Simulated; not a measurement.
## Quasiparticle gap of BaNaLaWO6 (F-43m)

Wanted: the fundamental gap of BaNaLaWO6 (F-43m) with a many-body correction, and what it costs.

Program: the unnamed code. Level of theory: HSE06, then G0W0 on it, plane waves, PAW. Results are calculated unless marked as measured.

### 1. The structure

The structure is cubic, space group F-43m (No. 216). The conventional cell has a = 8.647 Å, b = 8.647 Å, c = 8.647 Å, α = 90.00°, β = 90.00°, γ = 90.00°. Nearest to Na lie 12 O at 3.07 Å. Nearest to Ba lie 12 O at 3.07 Å. La has 6 O at 2.38 Å nearest. Nearest to W lie 6 O at 1.94 Å. Nearest to O lie 1 W at 1.94 Å and 1 La at 2.38 Å and 2 Ba at 3.07 Å and 2 Na at 3.07 Å. Farther neighbours and most contacts between anions are not listed.

The cell is the Materials Project's (PBE, PBE+U or r2SCAN) relaxed one; the ions were relaxed with PBE or PBE+U in the database cell. Spin-orbit coupling is left out unless a step names it.

### 2. HSE06 levels on the mesh and at the corners of the zone

The screened hybrid is the usual rung above semilocal functionals: a quarter of exact exchange, cut off beyond a few ångström.

This step: DFT, HSE06, plane waves, PAW; PAW set soft_1.

Contents of input.yaml:

```yaml
crystal:
  lattice:
    - [0.0, 4.32373871, 4.32373871]
    - [4.32373871, 0.0, 4.32373871]
    - [4.32373871, 4.32373871, 0.0]
  atoms:
    - { symbol: Na, position: [0.75, 0.75, 0.75] }
    - { symbol: Ba, position: [0.25, 0.25, 0.25] }
    - { symbol: La, position: [0.0, 0.0, 0.0] }
    - { symbol: W, position: [0.5, 0.5, 0.5] }
    - { symbol: O, position: [0.7244845028, 0.2755154972, 0.2755154972] }
    - { symbol: O, position: [0.2755154972, 0.7244845028, 0.7244845028] }
    - { symbol: O, position: [0.7244845028, 0.7244845028, 0.2755154972] }
    - { symbol: O, position: [0.2755154972, 0.2755154972, 0.7244845028] }
    - { symbol: O, position: [0.2755154972, 0.7244845028, 0.2755154972] }
    - { symbol: O, position: [0.7244845028, 0.2755154972, 0.7244845028] }
kpoints:
  mp_grid: { grid: [4, 4, 4] }
  band_path:
    path:
      - [0.0, 0.0, 0.0]
      - [-0.5, -0.5, 0.0]
      - [-0.375, -0.375, 0.25]
      - [-0.375, 0.0, 0.375]
      - [0.0, 0.0, 0.5]
      - [-0.5, -0.25, 0.25]
    npoints: 1
hamiltonian:
  xc: hse06
  pseudopotentials: { kind: paw, paw: { folder: soft_1 } }
scf:
  occupations: { method: fixed }
  n_extra_bands: 7
output:
  eigenvalues: true
```

Started as:

```bash
$ dft run input.yaml --threads 2 --pin off --max-ram 92160MiB --backend cuda --events-out ev --progress --plain --runs-dir out --devices 1 --max-vram 13GiB
```

Numbers of over 12 decimals in the logs are rounded to 6 here.

Log:

```text
scf.n_extra_bands = 7 over 40 filled bands (N_el = 80.0): the run solves 47 bands
GPUs: using 1 of 1 available (devices: 1).
Engine: dft, x86_64-unknown-linux-gnu
Pseudopotentials: kind: paw
Pseudopotential: Na, paw, valence charge 9, recommended cutoff 420 eV (normal), soft_1/Na.paw
Pseudopotential: Ba, paw, valence charge 10, recommended cutoff 420 eV (normal), soft_1/Ba.paw
Pseudopotential: La, paw, valence charge 11, recommended cutoff 420 eV (normal), soft_1/La.paw
Pseudopotential: W, paw, valence charge 14, recommended cutoff 420 eV (normal), soft_1/W.paw
Pseudopotential: O, paw, valence charge 6, recommended cutoff 420 eV (normal), soft_1/O.paw
Functional definition: HSE06
  parameter a = 0.25
  parameter omega = 0.11/bohr
  exchange = pbe_x - a*pbe_x_sr(omega) + a*exact_x_sr(omega)
  correlation = pbe_c
davidson cushion auto → on  (no smearing: the cushion is to keep the highest requested band from converging to the state above it; pin scf.eigensolver.cushion to override)
device memory: the entry about to start is reckoned to put 2.4 GiB on a device that reports 34.5 GiB free (of which the cap on the GPU budget leaves the run 13.0 GiB)
GPU FFT provider: cuFFT
GPU libraries: cuBLAS 13.8.2, cuFFT 12.4.0, cuSOLVER 12.3.4
Crystal: 10 atoms, lattice volume = 161.662 Å³
Basis set: ecut = 420 eV, 3143 PW (Γ)
Bands: 47, of which v1, the nominal top of the filled ones, is band 40 counted from 1 (39 counted from 0)
Symmetry: 24 space group operations
Space group: F-43m (ITA 216), of the structure as read, at distance tolerance 5.4e-5 Å
k-points: 8 of 64 (time reversal used)
Non-local potential: Na, projectors of the file, l = 0: 3, l = 1: 2, l = 2: 1
Non-local potential: Ba, projectors of the file, l = 0: 3, l = 1: 2, l = 2: 2, l = 3: 2
Non-local potential: La, projectors of the file, l = 0: 3, l = 1: 2, l = 2: 2, l = 3: 3
Non-local potential: W, projectors of the file, l = 0: 3, l = 1: 2, l = 2: 2, l = 3: 1
Non-local potential: O, projectors of the file, l = 0: 2, l = 1: 2, l = 2: 1
PAW form: soft (Blöchl's): semilocal exchange-correlation on the pseudo side does not see the compensation charge
PAW frozen core: Na, regenerated for the run's functional, and the local potential with it (the file was generated under x = pbe(κ = 0.804, μ = 0.219515), c = pbe(β = 0.066725))
PAW frozen core: Ba, regenerated for the run's functional, and the local potential with it (the file was generated under x = pbe(κ = 0.804, μ = 0.219515), c = pbe(β = 0.066725))
PAW frozen core: La, regenerated for the run's functional, and the local potential with it (the file was generated under x = pbe(κ = 0.804, μ = 0.219515), c = pbe(β = 0.066725))
PAW frozen core: W, regenerated for the run's functional, and the local potential with it (the file was generated under x = pbe(κ = 0.804, μ = 0.219515), c = pbe(β = 0.066725))
PAW frozen core: O, regenerated for the run's functional, and the local potential with it (the file was generated under x = pbe(κ = 0.804, μ = 0.219515), c = pbe(β = 0.066725))
PAW one-centre angular grid: Na, 110 points (default); XC on 96 Gauss nodes
PAW one-centre angular grid: Ba, 194 points (default); XC on 64 Gauss nodes
PAW one-centre angular grid: La, 590 points (default); XC on 64 Gauss nodes
PAW one-centre angular grid: W, 590 points (default); XC on 64 Gauss nodes
PAW one-centre angular grid: O, 110 points (default); XC on 96 Gauss nodes
Initial density: superposition of atomic densities (chi_scale 0.1, normalization cell, long waves kept (reshape's long-wave potential 0.02 eV rms))
Initial wavefunctions: pseudopotential atomic-orbital guess
GPU buffer pool allocated for 91125 grid points (all kernels)
GPU transforms: local potential and band sums: pruned to the plane-wave sphere, on 45×45×45
Functional: x = pbe(κ = 0.804, μ = 0.219515), c = pbe(β = 0.066725), warm-up for x = pbe(κ = 0.804, μ = 0.219515) + 0.25 (exact − pbe) at short range (hse, ω = 0.207870 Å⁻¹), c = pbe(β = 0.066725); HSE06 as pw.x's `hse` composes it (authors' and Libxc's form: `xc: wpbeh`)
SCF iter   1: F=—  HF=-27497.143923 eV  |F-HF|=—  |Δ(HF+E_count)|=         —  Δρ=9.84e-2  dr2=4.90e1  ethr=1.00e-1  ⟨swp⟩=3.1  Hψ=1101  notcnv=0
preconditioner: auto → none  [insulator: Δε(μ)=1.134 eV  Ē_g=8.920 eV  n_scr=50 (ndim 8)  ℏωp=22.6 eV  f_vac=0.000]
SCF iter   2: F=—  HF=-27502.213953 eV  |F-HF|=—  |Δ(HF+E_count)|=    5.07e0  Δρ=1.04e-1  dr2=6.16e1  ethr=6.12e-2  ⟨swp⟩=6.4  Hψ=1208  notcnv=0  defer=4
iter 3 solved again at ethr=5.86e-3 eV; its pass at ethr=6.12e-2 eV (dr2=4.69e0 eV) is discarded
SCF iter   3: F=—  HF=-27489.428171 eV  |F-HF|=—  |Δ(HF+E_count)|=    1.28e1  Δρ=4.65e-2  dr2=4.59e0  ethr=5.86e-3  ⟨swp⟩=5.5  Hψ=1821  notcnv=0  defer=9
SCF iter   4: F=—  HF=-27488.485771 eV  |F-HF|=—  |Δ(HF+E_count)|=   9.42e-1  Δρ=2.83e-2  dr2=1.56e0  ethr=5.73e-3  ⟨swp⟩=4.6  Hψ=868  notcnv=0  defer=1
SCF iter   5: F=—  HF=-27488.460547 eV  |F-HF|=—  |Δ(HF+E_count)|=   2.52e-2  Δρ=1.35e-2  dr2=5.80e-1  ethr=1.95e-3  ⟨swp⟩=7.2  Hψ=1382  notcnv=0  defer=8
SCF iter   6: F=—  HF=-27488.362560 eV  |F-HF|=—  |Δ(HF+E_count)|=   9.80e-2  Δρ=1.18e-2  dr2=3.93e-1  ethr=7.25e-4  ⟨swp⟩=4.1  Hψ=873  notcnv=0
SCF iter   7: F=—  HF=-27488.247606 eV  |F-HF|=—  |Δ(HF+E_count)|=   1.15e-1  Δρ=2.65e-3  dr2=1.45e-2  ethr=4.91e-4  ⟨swp⟩=5.8  Hψ=1046  notcnv=0  defer=11
SCF iter   8: F=—  HF=-27488.245845 eV  |F-HF|=—  |Δ(HF+E_count)|=   1.76e-3  Δρ=8.95e-4  dr2=1.47e-3  ethr=1.81e-5  ⟨swp⟩=5.8  Hψ=1090  notcnv=0
SCF iter   9: F=-27488.245372 eV  HF=-27488.245665 eV  |F-HF|=2.93e-4  |Δ(HF+E_count)|=   1.81e-4  Δρ=3.58e-4  dr2=3.14e-4  ethr=1.83e-6  ⟨swp⟩=4.9  Hψ=1016  notcnv=0
SCF 1 stopped early in 9 iterations: F = -27488.245372 eV  dr2 = 3.14e-4
  greatest PAW one-centre occupation: 1.000 electrons in one spin orbital (limit 2), on the W atom at site 3 (counted from 0), in its partial waves of l = 0
device memory: the entry about to start is reckoned to put 2.8 GiB on a device that reports 32.8 GiB free (of which the cap on the GPU budget leaves the run 13.0 GiB)
GPU FFT provider: cuFFT
GPU libraries: cuBLAS 13.8.2, cuFFT 12.4.0, cuSOLVER 12.3.4
Initial density: handed on by an earlier stage of this run
Initial wavefunctions: those handed on with the density
GPU buffer pool allocated for 91125 grid points (all kernels)
GPU transforms: local potential and band sums: pruned to the plane-wave sphere, on 45×45×45
Functional: x = pbe(κ = 0.804, μ = 0.219515) + 0.25 (exact − pbe) at short range (hse, ω = 0.207870 Å⁻¹), c = pbe(β = 0.066725); HSE06 as pw.x's `hse` composes it (authors' and Libxc's form: `xc: wpbeh`)
Exchange kernel: α = 0.2500, screened, ω = 0.2079 Å⁻¹, Wigner–Seitz truncation, v(0) = 1046.7071 eV·Å³, q-mesh 4×4×4, nearest image of the exchange supercell L = 24.46 Å, pair-density grid 24×24×24, without the augmentation charges, whose exchange is taken in its separable form by FFT convolution over the k-point mesh (sized by the pseudopotential files, 36×36×36 at the most), smooth part of the exact exchange by density-matrix convolution in up to 5.96 GiB of GPU memory as planned if the GPU has room (build and FFT work areas not counted)
Frozen-core exchange: fock
[...]
preconditioner: auto → none  [insulator: Δε(μ)=4.174 eV  Ē_g=14.175 eV  n_scr=50 (ndim 8)  ℏωp=22.6 eV  f_vac=0.054]
SCF iter   2: F=—  HF=-27496.894395 eV  |F-HF|=—  |Δ(HF+E_count)|=   9.67e-2  Δρ=4.51e-3  dr2=6.41e-2  ethr=3.93e-6  ⟨swp⟩=6.9  Hψ=1649  notcnv=0  defer=13
SCF iter   3: F=—  HF=-27496.919092 eV  |F-HF|=—  |Δ(HF+E_count)|=   2.47e-2  Δρ=2.55e-3  dr2=1.58e-2  ethr=3.93e-6  ⟨swp⟩=7.2  Hψ=1533  notcnv=0  defer=15
SCF iter   4: F=—  HF=-27496.914535 eV  |F-HF|=—  |Δ(HF+E_count)|=   4.56e-3  Δρ=3.94e-4  dr2=3.67e-4  ethr=3.93e-6  ⟨swp⟩=5.8  Hψ=1333  notcnv=0  defer=1
SCF iter   5: F=—  HF=-27496.916417 eV  |F-HF|=—  |Δ(HF+E_count)|=   1.88e-3  Δρ=7.66e-4  dr2=9.77e-4  ethr=2.59e-7  ⟨swp⟩=7.1  Hψ=1435  notcnv=0  defer=18
SCF iter   6: F=-27496.916089 eV  HF=-27496.916132 eV  |F-HF|=4.31e-5  |Δ(HF+E_count)|=   2.86e-4  Δρ=1.65e-4  dr2=4.88e-5  ethr=2.59e-7  ⟨swp⟩=5.2  Hψ=1250  notcnv=0
SCF 2 stopped early in 6 iterations: F = -27496.916089 eV  dr2 = 4.88e-5
hybrid outer 1: dexx = +4.944e-2 eV, tail = 2.55e-4 eV
GPU FFT provider: cuFFT
GPU libraries: cuBLAS 13.8.2, cuFFT 12.4.0, cuSOLVER 12.3.4
GPU buffer pool allocated for 91125 grid points (all kernels)
GPU transforms: local potential and band sums: pruned to the plane-wave sphere, on 45×45×45
Exchange kernel: α = 0.2500, screened, ω = 0.2079 Å⁻¹, Wigner–Seitz truncation, v(0) = 1046.7071 eV·Å³, q-mesh 4×4×4, nearest image of the exchange supercell L = 24.46 Å, pair-density grid 24×24×24, without the augmentation charges, whose exchange is taken in its separable form by FFT convolution over the k-point mesh (sized by the pseudopotential files, 36×36×36 at the most), smooth part of the exact exchange by density-matrix convolution in up to 5.96 GiB of GPU memory as planned if the GPU has room (build and FFT work areas not counted)
Frozen-core exchange: fock
SCF iter   1: F=—  HF=-27496.914262 eV  |F-HF|=—  |Δ(HF+E_count)|=         —  Δρ=1.37e-4  dr2=4.28e-5  ethr=1.59e-6  ⟨swp⟩=8.0  Hψ=995  notcnv=0
preconditioner: auto → none  [insulator: Δε(μ)=3.824 eV  Ē_g=13.691 eV  n_scr=50 (ndim 8)  ℏωp=22.6 eV  f_vac=0.067]
iter 2 solved again at ethr=6.33e-10 eV; its pass at ethr=5.25e-8 eV (dr2=5.06e-7 eV) is discarded
SCF iter   2: F=—  HF=-27496.914249 eV  |F-HF|=—  |Δ(HF+E_count)|=   1.30e-5  Δρ=2.25e-5  dr2=7.63e-7  ethr=6.33e-10  ⟨swp⟩=5.1  Hψ=2387  notcnv=0
SCF iter   3: F=—  HF=-27496.914253 eV  |F-HF|=—  |Δ(HF+E_count)|=   3.72e-6  Δρ=2.13e-5  dr2=5.93e-7  ethr=6.17e-10  ⟨swp⟩=6.9  Hψ=1444  notcnv=0  defer=29
SCF iter   4: F=-27496.914253 eV  HF=-27496.914253 eV  |F-HF|=2.28e-9  |Δ(HF+E_count)|=   1.45e-7  Δρ=4.07e-6  dr2=1.28e-8  ethr=6.17e-10  ⟨swp⟩=6.1  Hψ=1094  notcnv=0  defer=6
SCF 3 converged in 4 iterations: F = -27496.914253 eV  dr2 = 1.28e-8
hybrid outer 2: dexx = +3.924e-6 eV, tail = 6.51e-8 eV, Δε = 1.41e-2 eV (about 3.39e-4 eV left of the loop's levels)
the search or the solves at the SCF's close seem to have found levels that the self-consistency loop had missed (the run counts 5). By its estimate they hold under 1e-12 electrons; where the run keeps them, the occupations were computed again with them
device memory: the entry about to start is reckoned to put 1.2 GiB on a device that reports 34.9 GiB free (of which the cap on the GPU budget leaves the run 13.0 GiB)
NSCF: frozen V_eff on 6 k-points
hybrid SCF converged: 2 outer / 10 inner (+9 warm-up), last move |dexx| = 3.92e-6 eV, tail = 6.51e-8 eV
Stability not checked: this state was not tested for a lower state beside it, because the functional holds exact exchange (a hybrid, or Hartree-Fock), whose exchange loop this test does not read (fock_operator; see scf.lower_state_search)
Free energy (F): -27496.914252 eV
Frozen-core exchange: fock
Harris-Foulkes:  -27496.914252 eV  (|F-HF|=2.28e-9)
Internal energy: -27496.914252 eV  (E = F + TS)
E sigma→0 (E₀):  -27496.914252 eV
Fermi energy:    6.347778 eV
--- Per-component energies (eV) ---
  E_band       = -714.168985
  E_kinetic    = 1885.839942
  E_local      = -5590.924321  (includes V_loc(G=0)·N_el)
  E_nonlocal   = 737.847773
  E_hartree    = 2072.471128
  E_xc         = -861.718652
  E_vxc        = -877.348790  (∫ρ·V_xc dr)
  E_exx        = -239.958397  (= α·E_x^exact, valence–valence)
  E_paw        = -20438.351882  (= ΣΔE_a)
  E_vpaw       = -534.615744  (= ΣTr[D̂ρ^β])
  E_aug_tail   = 0.004609  (compensation charges beyond the density's cutoff)
  E_ewald      = -5058.690013
  E_core_change = -3.434439  (= ΣΔE_core)
  E_smearing   = -0.000000  (= −TS)
  E_closure    = 0.000000  (closes the sum)
  Σ components = -27496.914252   (vs F -27496.914252, Δ=-3.64e-12)
--- Band table (eV; the first three rows and the last of 8) ---
  k-point 0: bands = [... 36 lower, 5.7298, 6.3478, 6.3478, 6.3478, 10.3232, 10.3232, 10.3232, 11.8270, ... 3 higher]
  k-point 1: bands = [... 36 lower, 5.4047, 6.1757, 6.1757, 6.2191, 10.6716, 10.7673, 10.7673, 12.5275, ... 3 higher]
  k-point 2: bands = [... 36 lower, 5.5249, 5.9847, 5.9847, 6.0455, 11.0938, 11.2318, 11.2318, 13.4368, ... 3 higher]
  k-point 7: bands = [... 36 lower, 5.6274, 5.6778, 5.9539, 6.1030, 10.9442, 11.0934, 11.7514, 13.7576, ... 3 higher]
```

Wall time 68 s (1 × NVIDIA H100 80GB HBM3 (shared by 6 runs) with 2 threads of AMD EPYC 7R13 (Zen 3), shared host); peak memory 1.4 GiB.

In the SCF lines HF is the Harris–Foulkes energy and dr2 the Hartree energy of the density residual, in eV; the loop may stop once dr2 is under the threshold and the program's other checks hold. Hψ counts applications of the Hamiltonian.

Numbers from this step:

- gap: 3.825 eV
- valence top at: Γ
- conduction bottom at: X
- least direct gap: 3.848 eV
- exact-exchange fraction: 0.25

The gap is indirect, with the least direct gap 0.02 eV higher.

(Part 1 of 2 ends here.)

[Paths, hosts, dates, memory and timing lines, banners, echoed tables and standing remarks are left out of the program output.]

[Logs are printed without paths, hosts, clocks, repeated set-up lines and the standing remarks that a program may print on its own settings, such as how far it seeks lower states.]

[Runs of the session that timed out or met a known fault of the program may be left out.]

[Cells called generated may have been cut or substituted from an entry of the Crystallography Open Database or the Materials Project.]

[Hosts, paths, dates, database ids (printed as entryN), source tags and the programs' standing remarks are cut or masked in the printed files.]
